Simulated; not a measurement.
# Charge state 0 of P_Si in SiC (F-43m)

How does the lattice of SiC (F-43m) respond to P_Si at charge 0, and which states lie at the filling edge? The model is a cell of 54 host atoms with 1 Si taken out and 1 P put in.

Calculated with an electronic-structure code; plane-wave PAW DFT, r2SCAN; relaxation and single points of a defect supercell.

## 1. The starting structure

The cell holds 54 atoms: 26 Si, 27 C and 1 P. Cell: a = 9.242 Å, b = 9.242 Å, c = 9.242 Å, α = 60.0°, β = 60.0°, γ = 60.0°. It derives from SiC (space group F-43m). Nearest the centre at fractional (0.333, 0.667, 0.667): P35 at 0.00 Å, C30 at 1.89 Å, C34 at 1.89 Å, C36 at 1.89 Å, C18 at 1.89 Å, Si25 at 3.08 Å, Si23 at 3.08 Å, Si13 at 3.08 Å.

Structure file:

```xyz
54
Lattice="0.0000 6.5349 6.5349 6.5349 0.0000 6.5349 6.5349 6.5349 0.0000" Properties=species:S:1:pos:R:3 pbc="T T T"
Si    0.0000    0.0000    0.0000
C     1.0891    1.0891    1.0891
Si    2.1783    2.1783    0.0000
C     3.2674    3.2674    1.0891
Si    4.3566    4.3566    0.0000
C     5.4457    5.4457    1.0891
Si    2.1783    0.0000    2.1783
C     3.2674    1.0891    3.2674
Si    4.3566    2.1783    2.1783
C     5.4457    3.2674    3.2674
Si    6.5349    4.3566    2.1783
C     7.6240    5.4457    3.2674
Si    4.3566    0.0000    4.3566
C     5.4457    1.0891    5.4457
Si    6.5349    2.1783    4.3566
C     7.6240    3.2674    5.4457
Si    8.7132    4.3566    4.3566
C     9.8023    5.4457    5.4457
Si    0.0000    2.1783    2.1783
C     1.0891    3.2674    3.2674
Si    2.1783    4.3566    2.1783
C     3.2674    5.4457    3.2674
Si    4.3566    6.5349    2.1783
C     5.4457    7.6240    3.2674
Si    2.1783    2.1783    4.3566
C     3.2674    3.2674    5.4457
Si    4.3566    4.3566    4.3566
C     5.4457    5.4457    5.4457
Si    6.5349    6.5349    4.3566
C     7.6240    7.6240    5.4457
Si    4.3566    2.1783    6.5349
C     5.4457    3.2674    7.6240
Si    6.5349    4.3566    6.5349
C     7.6240    5.4457    7.6240
P     8.7132    6.5349    6.5349
C     9.8023    7.6240    7.6240
Si    0.0000    4.3566    4.3566
C     1.0891    5.4457    5.4457
Si    2.1783    6.5349    4.3566
C     3.2674    7.6240    5.4457
Si    4.3566    8.7132    4.3566
C     5.4457    9.8023    5.4457
Si    2.1783    4.3566    6.5349
C     3.2674    5.4457    7.6240
Si    4.3566    6.5349    6.5349
C     5.4457    7.6240    7.6240
Si    6.5349    8.7132    6.5349
C     7.6240    9.8023    7.6240
Si    4.3566    4.3566    8.7132
C     5.4457    5.4457    9.8023
Si    6.5349    6.5349    8.7132
C     7.6240    7.6240    9.8023
Si    8.7132    8.7132    8.7132
C     9.8023    9.8023    9.8023
```

Screening for the image-charge correction: ε∞ = 7.06, ε0 = 10.43, computed on the host (DFPT, PBEsol, on the r2SCAN cell), and a cell off the functional's own equilibrium shifts the ionic part.

The cell's shortest repeat is 9.2 Å.

The total moment is held at 1 μB.

## 2. Relaxation, r2SCAN

Each atom starts 0.05 Å or so off its site in a random direction: a symmetric start keeps its symmetry, and would miss off-centre moves and Jahn–Teller distortions. Forces are taken on a 2×2×2 shifted mesh. The electron count is odd, so at least one spin is unpaired; this run locks the moment at 1 μB.

Contents of q0_M1.relax/input.yaml:

```yaml
crystal:
  lattice:
    - [0.0, 2.17829624, 2.17829624]
    - [2.17829624, 0.0, 2.17829624]
    - [2.17829624, 2.17829624, 0.0]
  atoms:
    - { symbol: Si, position: [0.0, 0.0, 0.0] }
    - { symbol: C, position: [0.25, 0.25, 0.25] }
  supercell: [3, 3, 3]
  defects: [{ substitution: { at: 34, symbol: P } }]
basis:
  ecutwfc: 500
  xc_grid: 2
hamiltonian:
  xc: r2scan
  pseudopotentials: { kind: paw, paw: { folder: soft_1 } }
kpoints:
  mp_grid: { grid: [2, 2, 2], shift: [0.5, 0.5, 0.5] }
magnetization:
  spin_polarized: true
  initial_magnetization: 1
  spin_locking: { lock_magnetization: hard }
scf:
  occupations: { method: fixed }
  max_iter: 60
output:
  forces: true
  charged_corrections: { epsilon: 7.06, static_epsilon: 10.43 }
relax:
  f_tol: 0.02
  max_steps: 80
  random_displacement: { amplitude: 0.05, seed: 6995 }
checkpoint:
  write: "../q0_M1.relax.run"
  compress: false
  write_wavefunctions: true
  write_every: 100000
```

Run with:

```sh
dft run input.yaml --threads 4 --pin off --max-ram 7536MiB --backend cpu --events-out ev --progress --plain --runs-dir out
```

Numbers of over 12 decimals in the logs are rounded to 6 here.

What it wrote:

```text
[... repeated set-up lines and file paths are left out, and long positions are rounded to six places ...]
Warning: This run holds its total moment fixed (magnetization.spin_locking.lock_magnetization: hard) and mixes its density by anderson or broyden (scf.mixing.algorithm, typed or taken by auto). [...]
Engine: dft, aarch64-unknown-linux-gnu
Pseudopotentials: kind: paw
Pseudopotential: Si, paw, valence charge 4, recommended cutoff 500 eV (meta_gga), soft_1/Si.paw
Pseudopotential: C, paw, valence charge 4, recommended cutoff 500 eV (meta_gga), soft_1/C.paw
Pseudopotential: P, paw, valence charge 5, recommended cutoff 500 eV (meta_gga), soft_1/P.paw
Functional definition: r2SCAN
  parameter k0 = 0.174
  parameter k1 = 0.065
  parameter a1 = 4.9479
  exchange = r2scan_x(k0 = k0, k1 = k1, a1 = a1)
  correlation = r2scan_c
Crystal: 54 atoms, lattice volume = 558.142 Å³
Basis set: ecut = 500 eV, 14163 PW (Γ), exchange–correlation on 144×144×144 points (8 copies of the dense FFT grid, shifted against one another)
Bands: 163, of which v1, the nominal top of the filled ones, is band 109 counted from 1 (108 counted from 0)
Symmetry: 1 space group operations
k-points: 4 of 8 (time reversal used)
Non-local potential: Si, projectors of the file, l = 0: 2, l = 1: 2, l = 2: 1
Non-local potential: C, projectors of the file, l = 0: 2, l = 1: 2, l = 2: 1
Non-local potential: P, projectors of the file, l = 0: 2, l = 1: 2, l = 2: 1
PAW form: soft (Blöchl's): semilocal exchange-correlation on the pseudo side does not see the compensation charge
PAW frozen core: Si, regenerated for the run's functional (the file was generated under x = pbe(κ = 0.804, μ = 0.219515), c = pbe(β = 0.066725))
PAW frozen core: C, regenerated for the run's functional (the file was generated under x = pbe(κ = 0.804, μ = 0.219515), c = pbe(β = 0.066725))
PAW frozen core: P, regenerated for the run's functional (the file was generated under x = pbe(κ = 0.804, μ = 0.219515), c = pbe(β = 0.066725))
PAW one-centre angular grid: Si, 302 points (default); XC on 160 Gauss nodes
PAW one-centre angular grid: C, 302 points (default); XC on 219 of its mesh's 2255 points in the sphere
PAW one-centre angular grid: P, 302 points (default); XC on 160 Gauss nodes
Initial density: superposition of atomic densities (chi_scale 0.1, normalization cell)
Starting moments: Σ|m| = 1 μB on 54 of 54 sites
Initial wavefunctions: pseudopotential atomic-orbital guess
Functional: x = r2scan, c = r2scan; τ floored in thin density (d = 2e-4 eV/Å³)
SCF iter   1: F=—  HF=-24219.019055 eV  |F-HF|=—  |Δ(HF+E_count)|=         —  Δρ=7.27e-2 (↑7.14e-2 ↓7.27e-2)  dr2=1.45e2  dr2_τ=3.74e0  dr2_m=4.36e-3  M=1.000 μB ∫|m|=1.000 μB  β_m=1.20  ethr=3.10e-3  ⟨swp⟩=5.0  Hψ=4562  notcnv=0  defer=399
preconditioner: auto → Resta (q_TF=auto, 2.331 Å⁻¹)  ε∞=3.9  [insulator: Δε(μ)=0.142 eV  Ē_g=13.689 eV  n_scr=112 (ndim 8)  ℏωp=23.2 eV  f_vac=0.000  ε∞_Penn≈3.9]
spin=Collinear: Resta preconditioning applied to the charge; magnetization (m = ρ↑ − ρ↓) channel mixes plain (no charge-response kernel on spin).
SCF iter   2: F=—  HF=-24190.500897 eV  |F-HF|=—  |Δ(HF+E_count)|=    2.85e1  Δρ=4.20e-2 (↑4.19e-2 ↓4.20e-2)  dr2=4.72e1  dr2_τ=1.95e-1  dr2_m=1.29e-4  M=1.000 μB ∫|m|=1.017 μB  β_m=1.20  ethr=3.10e-3  ⟨swp⟩=3.0  Hψ=2289  notcnv=0  defer=416  κ⁻¹=1.0e0(r=1)
SCF iter   3: F=—  HF=-24181.492130 eV  |F-HF|=—  |Δ(HF+E_count)|=    9.01e0  Δρ=1.59e-2 (↑1.59e-2 ↓1.58e-2)  dr2=3.85e0  dr2_τ=1.83e-2  dr2_m=8.11e-5  M=1.000 μB ∫|m|=1.051 μB  β_m=1.20  ethr=3.10e-3  ⟨swp⟩=3.0  Hψ=2067  notcnv=0  defer=414  κ⁻¹=6.0e-2(r=2)
SCF iter   4: F=—  HF=-24181.844141 eV  |F-HF|=—  |Δ(HF+E_count)|=   3.52e-1  Δρ=1.05e-2 (↑1.05e-2 ↓1.05e-2)  dr2=1.41e0  dr2_τ=7.72e-3  dr2_m=1.62e-5  M=1.000 μB ∫|m|=1.048 μB  β_m=1.20  ethr=1.78e-3  ⟨swp⟩=2.9  Hψ=1873  notcnv=0  defer=417  κ⁻¹=3.3e-3(r=3)
SCF iter   5: F=—  HF=-24182.072672 eV  |F-HF|=—  |Δ(HF+E_count)|=   2.29e-1  Δρ=1.15e-3 (↑1.15e-3 ↓1.13e-3)  dr2=1.80e-2  dr2_τ=4.76e-4  dr2_m=6.77e-5  M=1.000 μB ∫|m|=1.040 μB  β_m=1.20  ethr=6.48e-4  ⟨swp⟩=3.0  Hψ=1800  notcnv=0  defer=416  κ⁻¹=6.9e-5(r=4)
SCF iter   6: F=—  HF=-24182.074277 eV  |F-HF|=—  |Δ(HF+E_count)|=   1.60e-3  Δρ=7.17e-4 (↑7.07e-4 ↓7.17e-4)  dr2=7.37e-3  dr2_τ=5.45e-5  dr2_m=4.21e-6  M=1.000 μB ∫|m|=1.040 μB  β_m=1.20  ethr=8.31e-6  ⟨swp⟩=2.4  Hψ=1580  notcnv=0  defer=420  κ⁻¹=3.2e-5(r=5)
SCF iter   7: F=—  HF=-24182.075832 eV  |F-HF|=—  |Δ(HF+E_count)|=   1.56e-3  Δρ=2.42e-4 (↑2.42e-4 ↓2.40e-4)  dr2=8.29e-4  dr2_τ=4.81e-6  dr2_m=5.23e-6  M=1.000 μB ∫|m|=1.040 μB  β_m=1.20  ethr=3.40e-6  ⟨swp⟩=3.4  Hψ=2191  notcnv=0  defer=420  κ⁻¹=3.3e-6(r=6)
SCF iter   8: F=—  HF=-24182.076061 eV  |F-HF|=—  |Δ(HF+E_count)|=   2.29e-4  Δρ=1.40e-4 (↑1.34e-4 ↓1.40e-4)  dr2=3.17e-4  dr2_τ=1.68e-6  dr2_m=9.95e-7  M=1.000 μB ∫|m|=1.040 μB  β_m=1.20  ethr=3.82e-7  ⟨swp⟩=2.9  Hψ=1734  notcnv=0  defer=420  κ⁻¹=1.9e-6(r=7)
SCF iter   9: F=—  HF=-24182.076188 eV  |F-HF|=—  |Δ(HF+E_count)|=   1.26e-4  Δρ=2.68e-5 (↑2.54e-5 ↓2.68e-5)  dr2=1.13e-5  dr2_τ=1.23e-7  dr2_m=3.45e-7  M=1.000 μB ∫|m|=1.041 μB  β_m=1.20  ethr=1.46e-7  ⟨swp⟩=2.0  Hψ=1755  notcnv=0  defer=420  κ⁻¹=1.1e-7(r=8)
SCF iter  10: F=—  HF=-24182.076187 eV  |F-HF|=—  |Δ(HF+E_count)|=   6.36e-7  Δρ=1.71e-5 (↑1.65e-5 ↓1.71e-5)  dr2=4.11e-6  dr2_τ=4.26e-8  dr2_m=2.96e-8  M=1.000 μB ∫|m|=1.040 μB  β_m=1.20  ethr=4.61e-9  ⟨swp⟩=4.2  Hψ=3724  notcnv=0  κ⁻¹=5.8e-8(r=8)
SCF iter  11: F=-24182.076185 eV  HF=-24182.076184 eV  |F-HF|=9.73e-8  |Δ(HF+E_count)|=   2.82e-6  Δρ=7.84e-6 (↑7.63e-6 ↓7.84e-6)  dr2=8.06e-7  dr2_τ=8.20e-9  dr2_m=1.92e-8  M=1.000 μB ∫|m|=1.040 μB  ethr=1.89e-9  ⟨swp⟩=3.5  Hψ=3133  notcnv=0
SCF 1 converged in 11 iterations: F = -24182.076185 eV  dr2 = 8.06e-7
  greatest PAW one-centre occupation: 0.745 electrons in one spin orbital (limit 2), on the P atom at site 34 (counted from 0), in its partial waves of l = 0
relax step   1: F+E_penalty+E_count = -24182.07618458 eV  Δ(F+E_penalty+E_count) = +0.000e0 eV  max|allowed force component| = 2.305e0 eV/Å  Δτ_max = 0.0000 Å  (11 SCF iters, dr2 threshold 1.00e-5 eV, accepted)
[... the SCF cycles and remarks between the steps are left out from here to the last step ...]
relax step   2: F+E_penalty+E_count = -24183.62077326 eV  Δ(F+E_penalty+E_count) = -1.545e0 eV  max|allowed force component| = 1.148e0 eV/Å  Δτ_max = 0.0530 Å  (7 SCF iters, dr2 threshold 1.00e-4 eV, accepted)
relax step   3: F+E_penalty+E_count = -24184.22766683 eV  Δ(F+E_penalty+E_count) = -6.069e-1 eV  max|allowed force component| = 1.353e-1 eV/Å  Δτ_max = 0.0635 Å  (8 SCF iters, dr2 threshold 8.24e-5 eV, accepted)
relax step   4: F+E_penalty+E_count = -24184.22988433 eV  Δ(F+E_penalty+E_count) = -2.217e-3 eV  max|allowed force component| = 7.366e-2 eV/Å  Δτ_max = 0.0080 Å  (8 SCF iters, dr2 threshold 1.14e-6 eV, accepted)
relax step   5: F+E_penalty+E_count = -24184.23140159 eV  Δ(F+E_penalty+E_count) = -1.517e-3 eV  max|allowed force component| = 5.982e-2 eV/Å  Δτ_max = 0.0054 Å  (9 SCF iters, accepted)
relax step   6: F+E_penalty+E_count = -24184.23105510 eV  Δ(F+E_penalty+E_count) = +3.465e-4 eV  max|allowed force component| = 1.098e-1 eV/Å  Δτ_max = 0.0112 Å  (6 SCF iters, dr2 threshold 1.06e-6 eV, rejected (line search))
SCF iter   1: F=—  HF=-24184.232087 eV  |F-HF|=—  |Δ(HF+E_count)|=         —  Δρ=1.35e-4 (↑1.31e-4 ↓1.35e-4)  dr2=3.92e-4  dr2_τ=6.66e-5  dr2_m=1.14e-6  M=1.000 μB ∫|m|=1.033 μB  β_m=1.20  ethr=1.89e-6  ⟨swp⟩=5.0  Hψ=2612  notcnv=0  defer=419
SCF iter   2: F=—  HF=-24184.232134 eV  |F-HF|=—  |Δ(HF+E_count)|=   4.66e-5  Δρ=9.92e-5 (↑9.92e-5 ↓9.92e-5)  dr2=1.92e-4  dr2_τ=3.46e-7  dr2_m=8.13e-8  M=1.000 μB ∫|m|=1.033 μB  β_m=1.20  ethr=1.81e-7  ⟨swp⟩=2.0  Hψ=1807  notcnv=0  defer=417  κ⁻¹=1.0e0(r=1)
SCF iter   3: F=—  HF=-24184.232109 eV  |F-HF|=—  |Δ(HF+E_count)|=   2.51e-5  Δρ=4.94e-5 (↑4.94e-5 ↓4.94e-5)  dr2=3.69e-5  dr2_τ=1.23e-7  dr2_m=1.04e-8  M=1.000 μB ∫|m|=1.033 μB  β_m=1.20  ethr=8.85e-8  ⟨swp⟩=2.0  Hψ=1547  notcnv=0  defer=397  κ⁻¹=2.4e-1(r=2)
SCF iter   4: F=—  HF=-24184.231888 eV  |F-HF|=—  |Δ(HF+E_count)|=   2.21e-4  Δρ=1.88e-5 (↑1.86e-5 ↓1.88e-5)  dr2=5.48e-6  dr2_τ=1.83e-8  dr2_m=7.45e-9  M=1.000 μB ∫|m|=1.033 μB  β_m=1.20  ethr=1.70e-8  ⟨swp⟩=2.0  Hψ=1741  notcnv=0  defer=388  κ⁻¹=7.5e-3(r=3)
SCF iter   5: F=—  HF=-24184.231889 eV  |F-HF|=—  |Δ(HF+E_count)|=   1.24e-6  Δρ=4.94e-6 (↑4.94e-6 ↓4.81e-6)  dr2=3.24e-7  dr2_τ=2.28e-9  dr2_m=4.89e-9  M=1.000 μB ∫|m|=1.033 μB  β_m=1.20  ethr=2.52e-9  ⟨swp⟩=2.0  Hψ=1786  notcnv=0  defer=388  κ⁻¹=6.1e-4(r=4)
SCF iter   6: F=—  HF=-24184.231889 eV  |F-HF|=—  |Δ(HF+E_count)|=   1.36e-7  Δρ=2.68e-6 (↑2.66e-6 ↓2.68e-6)  dr2=9.84e-8  dr2_τ=5.98e-10  dr2_m=6.54e-10  M=1.000 μB ∫|m|=1.033 μB  β_m=1.20  ethr=4.61e-11  ⟨swp⟩=4.2  Hψ=3726  notcnv=0  κ⁻¹=2.7e-4(r=5)
SCF iter   7: F=—  HF=-24184.231889 eV  |F-HF|=—  |Δ(HF+E_count)|=   4.43e-8  Δρ=9.52e-7 (↑8.67e-7 ↓9.52e-7)  dr2=1.19e-8  dr2_τ=7.71e-11  dr2_m=3.76e-10  M=1.000 μB ∫|m|=1.033 μB  β_m=1.20  ethr=4.53e-11  ⟨swp⟩=4.0  Hψ=3506  notcnv=0  κ⁻¹=3.3e-5(r=6)
SCF iter   8: F=-24184.231889 eV  HF=-24184.231889 eV  |F-HF|=1.70e-9  |Δ(HF+E_count)|=   8.22e-9  Δρ=4.71e-7 (↑4.55e-7 ↓4.71e-7)  dr2=2.75e-9  dr2_τ=2.25e-11  dr2_m=3.46e-11  M=1.000 μB ∫|m|=1.033 μB  ethr=5.49e-12  ⟨swp⟩=3.1  Hψ=2938  notcnv=0
SCF 7 converged in 8 iterations: F = -24184.231889 eV  dr2 = 2.75e-9
relax step   7: F+E_penalty+E_count = -24184.23188944 eV  Δ(F+E_penalty+E_count) = -4.879e-4 eV  max|allowed force component| = 7.193e-3 eV/Å  Δτ_max = 0.0040 Å  (8 SCF iters, accepted)
NSCF: frozen V_eff on 4 k-points
the band table was solved once a step of the walk had ended and its energy, with any forces and stress, was formed, with the checks that follow a solve (7698 applications of the Hamiltonian). They found nothing against the state; [...]
iter 1 solved again at ethr=1.27e-12 eV; its pass at ethr=3.10e-3 eV (dr2=2.75e-9 eV) is discarded
SCF iter   1: F=—  HF=-24184.231889 eV  |F-HF|=—  |Δ(HF+E_count)|=         —  Δρ=4.71e-7 (↑4.54e-7 ↓4.71e-7)  dr2=2.74e-9  dr2_τ=2.25e-11  dr2_m=3.46e-11  M=1.000 μB ∫|m|=1.033 μB  β_m=1.20  ethr=1.27e-12  ⟨swp⟩=2.4  Hψ=4508  notcnv=0
SCF iter   2: F=-24184.231889 eV  HF=-24184.231889 eV  |F-HF|=1.07e-9  |Δ(HF+E_count)|=  8.44e-10  Δρ=3.42e-7 (↑3.41e-7 ↓3.42e-7)  dr2=1.53e-9  dr2_τ=9.11e-12  dr2_m=1.61e-12  M=1.000 μB ∫|m|=1.033 μB  ethr=1.26e-12  ⟨swp⟩=2.0  Hψ=1989  notcnv=0
SCF 8 converged in 2 iterations: F = -24184.231889 eV  dr2 = 1.53e-9
NSCF: frozen V_eff on 4 k-points
the band table was solved once a step of the walk had ended and its energy, with any forces and stress, was formed, with the checks that follow a solve (4900 applications of the Hamiltonian). They found nothing against the state; [...]
SCF converged after 2 iterations
Stability not checked: this state was not tested for a lower state beside it, because the mixer in use, unlike msr1, does not test its closes by its own steps (another_mixer; see scf.mixing.algorithm and scf.lower_state_search)
Magnetization: 1.0000 μB (109.0000 up, 108.0000 down)
Absolute magnetization: 1.0374 μB (∫|ρ↑−ρ↓|, with the PAW one-centre terms)
Spin contamination: 0.0009 ħ² per cell (⟨S²⟩ above its minimum at these occupations)
Per-site moments (μB) at R_I (Å): [(0.00395634, 0.777593), (0.00142107, 0.776848), (0.00395027, 0.776851), [... 51 left out ...]
Free energy (F): -24184.231889 eV
Harris-Foulkes:  -24184.231889 eV  (|F-HF|=1.07e-9)
Internal energy: -24184.231889 eV  (E = F + TS)
E sigma→0 (E₀):  -24184.231889 eV
Fermi energy:    11.824213 (↑ 12.060050, ↓ 9.268483) eV
--- Per-component energies (eV) ---
  E_band       = 687.451416
  E_kinetic    = 3635.737320
  E_local      = -2587.234022  (includes V_loc(G=0)·N_el)
  E_nonlocal   = 1194.387382
  E_hartree    = 873.947813
  E_xc         = -2752.875397
  E_vxc        = -3194.095340  (∫ρ·V_xc dr)
  E_paw        = -16784.613785  (= ΣΔE_a)
  E_vpaw       = -258.299326  (= ΣTr[D̂ρ^β])
  E_aug_tail   = 0.000377  (compensation charges beyond the density's cutoff)
  E_vtau       = 149.059353  (kinetic-family band-sum trace: ∫τ·v_τ [+ j·A + Jᵃ·Aᵃ] dr)
  E_ewald      = -7760.834579
  E_core_change = -2.746998  (= ΣΔE_core)
  E_smearing   = -0.000000  (= −TS)
  E_closure    = 0.000000  (closes the sum)
  Σ components = -24184.231889   (vs F -24184.231889, Δ=0.00e0)
--- Forces (eV/Å), atoms counted from 1 ---
  atom   1  Si     0.00198054     0.00338515    -0.00339822
  atom   2  C     -0.00019149    -0.00082621    -0.00003116
  [... 2 atoms left out ...]
  atom   5  Si     0.00161370    -0.00114724    -0.00008689
  [... 7 atoms left out ...]
  atom  13  Si    -0.00449667    -0.00180917     0.00393765
  [... 4 atoms left out ...]
  atom  18  C      0.00317356     0.00373102    -0.00297135
  [... 4 atoms left out ...]
  atom  23  Si     0.00322705    -0.00665660     0.00202835
  [... 6 atoms left out ...]
  atom  30  C      0.00162434    -0.00440059     0.00201868
  atom  31  Si     0.00198361     0.00214566     0.00196625
  [... 2 atoms left out ...]
  atom  34  C     -0.00491332     0.00229606     0.00410306
  atom  35  P      0.00223466     0.00446728     0.00421741
  atom  36  C     -0.00620255    -0.00600448    -0.00642766
  [... 16 atoms left out ...]
  atom  53  Si     0.00113975     0.00570397     0.00080302
  [... 1 atom left out ...]
  max |Σ_I F_I| component: 3.60e-3 eV/Å
--- Band table (eV; the first three rows and the last of 8) ---
  k-point 0 ↑: bands = ["-7.0577", "-6.0162", "-5.3532", "-4.9068", [... 155 left out ...] "17.8144", "18.2615", "18.2616", "18.3952"]
  k-point 1 ↑: bands = ["-6.8893", "-6.0977", "-5.7225", "-5.3603", [... 155 left out ...] "17.9230", "17.9400", "17.9846", "18.1073"]
  [... further k-points left out ...]
--- Relaxed structure (7 steps of the walk, 6 accepted, 0 SCFs on fresh bases) ---
  F+E_penalty+E_count = -24184.23188944 eV   max|allowed force component| = 7.193e-3 eV/Å
  atoms:
    - { symbol: Si, position: [-0.000559, 0.000877, -0.000119] }
    - { symbol: C, position: [0.083100, 0.083916, 0.082999] }
    [... 2 atoms left out ...]
    - { symbol: Si, position: [0.000196, 0.002791, 0.665194] }
    [... 7 atoms left out ...]
    - { symbol: Si, position: [0.000142, 0.666133, 0.001910] }
    [... 4 atoms left out ...]
    - { symbol: C, position: [0.090105, 0.748362, 0.747399] }
    [... 4 atoms left out ...]
    - { symbol: Si, position: [0.331539, 0.002889, 0.664894] }
    [... 6 atoms left out ...]
    - { symbol: C, position: [0.414056, 0.424427, 0.747431] }
    - { symbol: Si, position: [0.331493, 0.665814, 0.002017] }
    [... 2 atoms left out ...]
    - { symbol: C, position: [0.414019, 0.748350, 0.423503] }
    - { symbol: P, position: [0.332625, 0.666983, 0.666022] }
    - { symbol: C, position: [0.413741, 0.748036, 0.747120] }
    [... 16 atoms left out ...]
    - { symbol: Si, position: [0.668625, 0.665834, 0.664851] }
    [... 1 atom left out ...]
```

Wall time 6.8 min (4 threads of Arm Neoverse V1, shared host); peak memory 3.2 GiB.

Relaxation path:

```tsv
step	energy less that of the first step (eV)	largest force component (eV/Å)
1	0.0000	2.3055
2	-1.5446	1.1480
3	-2.1515	0.1353
4	-2.1537	0.0737
5	-2.1552	0.0598
6	-2.1549	0.1098
7	-2.1557	0.0072
```

Relaxation step 6 was tried and not accepted.

The atoms that moved most (Å, from the sites as typed, ahead of the random displacement, the mean shift of all atoms taken out):

```tsv
atom	dx	dy	dz	length
C36	-0.034	-0.034	-0.034	0.059
C34	0.032	0.032	-0.030	0.054
C30	0.032	-0.030	0.032	0.054
C18	-0.030	0.031	0.032	0.054
Si33	-0.005	-0.005	-0.020	0.021
Si17	-0.020	-0.005	-0.005	0.021
Si31	0.005	0.005	-0.020	0.021
Si29	-0.004	-0.020	-0.004	0.021
```

The largest force component ends at 0.0072 eV/Å, within the tolerance of 0.02 eV/Å. The energy fell by 2.16 eV, counted from the randomly displaced start.

Neighbours of P35 at the end:

```tsv
atom	distance (Å)
C34	1.830
C18	1.830
C30	1.830
C36	1.836
Si29	3.080
Si17	3.081
Si33	3.081
Si5	3.088
Si21	3.088
Si25	3.088
Si47	3.088
Si13	3.089
Si51	3.089
Si23	3.094
Si53	3.095
Si31	3.095
```

[end of part 1 of 2]

[Logs are printed without paths, hosts, clocks, repeated set-up lines and the standing remarks that a program may print on its own settings, such as how far it seeks lower states.]

[Hosts, paths, dates, database ids (printed as entryN), source tags and the programs' standing remarks are cut or masked in the printed files.]

[A defect's name tells the site on which it was built; relaxed atoms can leave that site.]

[For some hosts the program warned that the k-mesh of the response run may be too coarse for force constants and the static dielectric constant; such warnings are not shown here.]
